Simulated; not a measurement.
# Sampling a charged cell: V_F in CaF2 (Fm-3m)

Aim: the (+1/0) level of V_F in CaF2 (Fm-3m) as a function of the k-point sampling, with the cost of each choice. The model is a cell of 81 host atoms with 1 F taken out; the atoms are relaxed once and then held.

Program: an electronic-structure code. Level of theory: plane-wave PAW DFT; relaxations with PBEsol, then single points with PBEsol, on supercells at fixed charge in a uniform background. Results are calculated unless marked as measured.

Most raw output is cut from this account.

## 1. Starting point

The cell holds 80 atoms: 27 Ca and 53 F. Cell: a = 11.498 Å, b = 11.498 Å, c = 11.498 Å, α = 60.0°, β = 60.0°, γ = 60.0°. It derives from CaF2 (space group Fm-3m). Nearest the centre at fractional (0.417, 0.417, 0.417): Ca66 at 2.35 Å, Ca48 at 2.35 Å, Ca42 at 2.35 Å, Ca40 at 2.35 Å, F38 at 2.71 Å, F32 at 2.71 Å, F14 at 2.71 Å, F11 at 2.71 Å. The cell carries charge +1.

Coordinates:

Known beforehand: the electronic dielectric constant, 2.32, and the static one, 8.08, computed on the host (DFPT, PBEsol).

The cell's shortest repeat is 11.5 Å.

## 2. Relaxing both charge states, PBEsol

The study needs fixed structures, so each charge is relaxed once, at one point at (¼, ¼, ¼), from small random displacements that break the symmetry of the site.

Contents of qp1.relax/input.yaml:

```yaml
crystal:
  lattice:
    - [0.0, 2.71015135, 2.71015135]
    - [2.71015135, 0.0, 2.71015135]
    - [2.71015135, 2.71015135, 0.0]
  atoms:
    - { symbol: Ca, position: [0.0, 0.0, 0.0] }
    - { symbol: F, position: [0.75, 0.75, 0.75] }
    - { symbol: F, position: [0.25, 0.25, 0.25] }
  supercell: [3, 3, 3]
  defects: [{ vacancy: 41 }]
total_charge: 1
basis:
  ecutwfc: 420
  xc_grid: 2
hamiltonian:
  xc: pbesol
  pseudopotentials: { kind: paw, paw: { folder: soft_1 }, xc_functional: pbe }
kpoints:
  mp_grid: { grid: [1, 1, 1], shift: [0.25, 0.25, 0.25] }
scf:
  occupations: { method: fixed }
  max_iter: 80
output:
  forces: true
  charged_corrections:
    epsilon: 2.32
    static_epsilon: 8.08
    defect_position: [0.416667, 0.416667, 0.416667]
relax:
  f_tol: 0.015
  max_steps: 60
  random_displacement: { amplitude: 0.04, seed: 804 }
checkpoint:
  write: "../qp1.relax.run"
  compress: false
  write_wavefunctions: true
  write_every: 100000
```

On the command line:

```sh
$ dft run input.yaml --threads 32 --pin off --max-ram 84787MiB --backend cuda --events-out ev --progress --plain --runs-dir out --max-vram 78GiB
```

Wall time 4.1 s (1 × NVIDIA GB200 with 32 threads of Arm Neoverse V2, shared host); peak memory 1.6 GiB; 10 s of CPU time.

Relaxation path:

```
step  energy less that of the first step (eV)  largest force component (eV/Å)
   1                                   0.0000                          1.4777
   2                                  -1.4591                          0.3329
   3                                  -1.7227                          0.0360
   4                                  -1.7249                          0.0014
```

The atoms that moved most (Å, from the sites as typed, ahead of the random displacement):

```
atom      dx      dy      dz  length
 F11   0.000   0.242   0.000   0.242
 F14  -0.242   0.000   0.000   0.242
 F29   0.242   0.001   0.000   0.242
 F32   0.000  -0.242   0.000   0.242
  F5   0.000   0.000   0.242   0.242
 F38   0.000   0.000  -0.241   0.241
Ca40  -0.092  -0.092  -0.092   0.159
Ca42   0.092   0.092  -0.092   0.159
```

Neighbours of the ideal centre at the end:

```
atom  distance (Å)
 F11         2.468
 F29         2.468
  F5         2.468
 F14         2.469
 F32         2.469
 F38         2.469
Ca40         2.506
Ca66         2.507
Ca48         2.507
Ca42         2.507
```

```csv
charge,moment set (μB),steps,largest displacement (Å),time
0,1,4,0.03,4.3 s
+1,0,4,0.24,4.1 s
```

The relaxation ends 22 meV an atom lower than the displaced start, with a largest force component of 0.0014 eV/Å.

## 3. First setting: the zone centre alone

The defect state overlaps with its images and forms a narrow band, so the k-points decide which part of that band enters the energy. A point off the zone centre usually averages it better, but needs complex orbitals and more time.

Contents of qp1.kg/input.yaml:

```yaml
crystal:
  checkpoint: "../qp1.relax.run"
  host: checkpoint
total_charge: 1
basis:
  ecutwfc: 420
  xc_grid: 2
hamiltonian:
  xc: pbesol
  pseudopotentials: { kind: paw, paw: { folder: soft_1 }, xc_functional: pbe }
kpoints:
  mp_grid: { grid: [1, 1, 1] }
scf:
  occupations: { method: fixed }
  max_iter: 80
output:
  forces: true
  charged_corrections:
    epsilon: 2.32
    static_epsilon: 8.08
    defect_position: [0.416667, 0.416667, 0.416667]
  eigenvalues: true
checkpoint:
  read: "../qp1.relax.run"
  write: "../qp1.kg.run"
  compress: false
  write_wavefunctions: false
  write_every: 100000
```

Elapsed: 1.4 s, on 1 × NVIDIA GB200 with 32 threads; peak memory 1.3 GiB; 2.9 s of CPU time.

Both charges and the host at this setting go to place-levels, which corrects for the image charge and aligns the potentials.

Contents of levels.kg.yaml:

```yaml
host:
  run: host.kg.run
  levels_from: { run: edges.kg.run }
states: [q0_M1.kg.run, qp1.kg.run]
geometry_from:
  q0_M1.kg.run: q0_M1.relax.run
  qp1.kg.run: qp1.relax.run
  host.kg.run: host.relax.run
chemical_potentials:
  F:
    energy: -797.650638
    dataset: "<sha256 of the dataset>"
```

On the command line:

```sh
$ dft place-levels levels.kg.yaml -- --threads 32 --pin off --max-ram 84787MiB
```

Elapsed: 0.17 s, on 32 threads.

At this setting the gap is 7.246 eV and (+1/0) lies 5.905 eV above the valence top.

## 4. The other settings

In the defect's inputs only the studied keys change. One input of each further setting:

qp1.kq/input.yaml, as its differences from qp1.kg/input.yaml of step 3:

```diff
@@ -11,3 +11,3 @@
 kpoints:
-  mp_grid: { grid: [1, 1, 1] }
+  mp_grid: { grid: [1, 1, 1], shift: [0.25, 0.25, 0.25] }
 scf:
@@ -24,3 +24,3 @@
   read: "../qp1.relax.run"
-  write: "../qp1.kg.run"
+  write: "../qp1.kq.run"
   compress: false
```

qp1.km0/input.yaml, as its differences from qp1.kq/input.yaml of step 4:

```diff
@@ -11,3 +11,3 @@
 kpoints:
-  mp_grid: { grid: [1, 1, 1], shift: [0.25, 0.25, 0.25] }
+  mp_grid: { grid: [2, 2, 2] }
 scf:
@@ -24,3 +24,3 @@
   read: "../qp1.relax.run"
-  write: "../qp1.kq.run"
+  write: "../qp1.km0.run"
   compress: false
```

qp1.kms/input.yaml, as its differences from qp1.km0/input.yaml of step 4:

```diff
@@ -11,3 +11,3 @@
 kpoints:
-  mp_grid: { grid: [2, 2, 2] }
+  mp_grid: { grid: [2, 2, 2], shift: [0.5, 0.5, 0.5] }
 scf:
@@ -24,3 +24,3 @@
   read: "../qp1.relax.run"
-  write: "../qp1.km0.run"
+  write: "../qp1.kms.run"
   compress: false
```

qp1.km3/input.yaml, as its differences from qp1.kms/input.yaml of step 4:

```diff
@@ -11,3 +11,3 @@
 kpoints:
-  mp_grid: { grid: [2, 2, 2], shift: [0.5, 0.5, 0.5] }
+  mp_grid: { grid: [3, 3, 3] }
 scf:
@@ -24,3 +24,3 @@
   read: "../qp1.relax.run"
-  write: "../qp1.kms.run"
+  write: "../qp1.km3.run"
   compress: false
```

qp1.km4/input.yaml, as its differences from qp1.km3/input.yaml of step 4:

```diff
@@ -11,3 +11,3 @@
 kpoints:
-  mp_grid: { grid: [3, 3, 3] }
+  mp_grid: { grid: [4, 4, 4], shift: [0.5, 0.5, 0.5] }
 scf:
@@ -24,3 +24,3 @@
   read: "../qp1.relax.run"
-  write: "../qp1.km3.run"
+  write: "../qp1.km4.run"
   compress: false
```

## 5. Result against cost

Times of the states on 1 × NVIDIA GB200 with 32 threads of Arm Neoverse V2, shared host; the host is run again at each setting, small cells on the processor where the program's card isn't needed:

```csv
k-point sampling,gap (eV),(+1/0) above the valence top (eV),under the conduction bottom (eV),level less that at a 4×4×4 shifted mesh (meV),"time, both charge states","time, host and placing",peak memory of a state (GiB)
the zone centre alone,7.246,5.905,1.341,-43,3.2 s,2.3 s,1.5
"one point at (¼, ¼, ¼) *",7.246,5.927,1.318,-21,3.2 s,2.2 s,1.7
a 2×2×2 Γ-centred mesh,7.246,5.948,1.298,0,5.5 s,2.7 s,1.6
a 2×2×2 shifted mesh,7.246,5.948,1.298,0,5.2 s,2.5 s,1.8
a 3×3×3 Γ-centred mesh,7.246,5.948,1.298,0,10 s,3.2 s,1.9
a 4×4×4 shifted mesh,7.246,5.948,1.298,0,21 s,4.8 s,2.6
```

* started from the relaxation's converged state in the same settings, so its time is no fair cost.

## 6. Summary of results

| Item | Value |
| --- | --- |
| (plus 1/0) level, the zone centre alone | 5.91 eV |
| (plus 1/0) level, one point at (¼, ¼, ¼) | 5.93 eV |
| (plus 1/0) level, a 2×2×2 Γ-centred mesh | 5.95 eV |
| (plus 1/0) level, a 2×2×2 shifted mesh | 5.95 eV |
| (plus 1/0) level, a 3×3×3 Γ-centred mesh | 5.95 eV |
| (plus 1/0) level, a 4×4×4 shifted mesh | 5.95 eV |

**Reading.** Over the settings in the table the level spans 0.043 eV; a 2×2×2 Γ-centred mesh, a 2×2×2 shifted mesh and a 3×3×3 Γ-centred mesh lie within 0.02 eV of the reference (a 4×4×4 shifted mesh, 5.95 eV). The largest miss of the level above the valence top is 43 meV, with the zone centre alone. Only the charges 0 and +1 were run, each from one start, so (+1/0) need not be a change between stable states. The band edges come from a separate dense run of the unit cell, so the gap column doesn't test the sampling. The program calls the alignment of potentials doubtful in this cell, and the corrections (0.17 and 0.00 eV for the two states) enter the level by their difference, 0.17 eV: its value is uncertain, though the differences between settings are less so. What this leaves open: PBEsol makes the gap too small and tends to spread out bound carriers.

[Logs are printed without paths, hosts, clocks, repeated set-up lines and the standing remarks that a program may print on its own settings, such as how far it seeks lower states.]

[Hosts, paths, dates, database ids (printed as entryN), source tags and the programs' standing remarks are cut or masked in the printed files.]

[Where a table of states has a column of steps, it counts the stored structures, which are thinned; the runs took as many ionic steps or more.]

[For some hosts the program warned that the k-mesh of the response run may be too coarse for force constants and the static dielectric constant; such warnings are not shown here.]
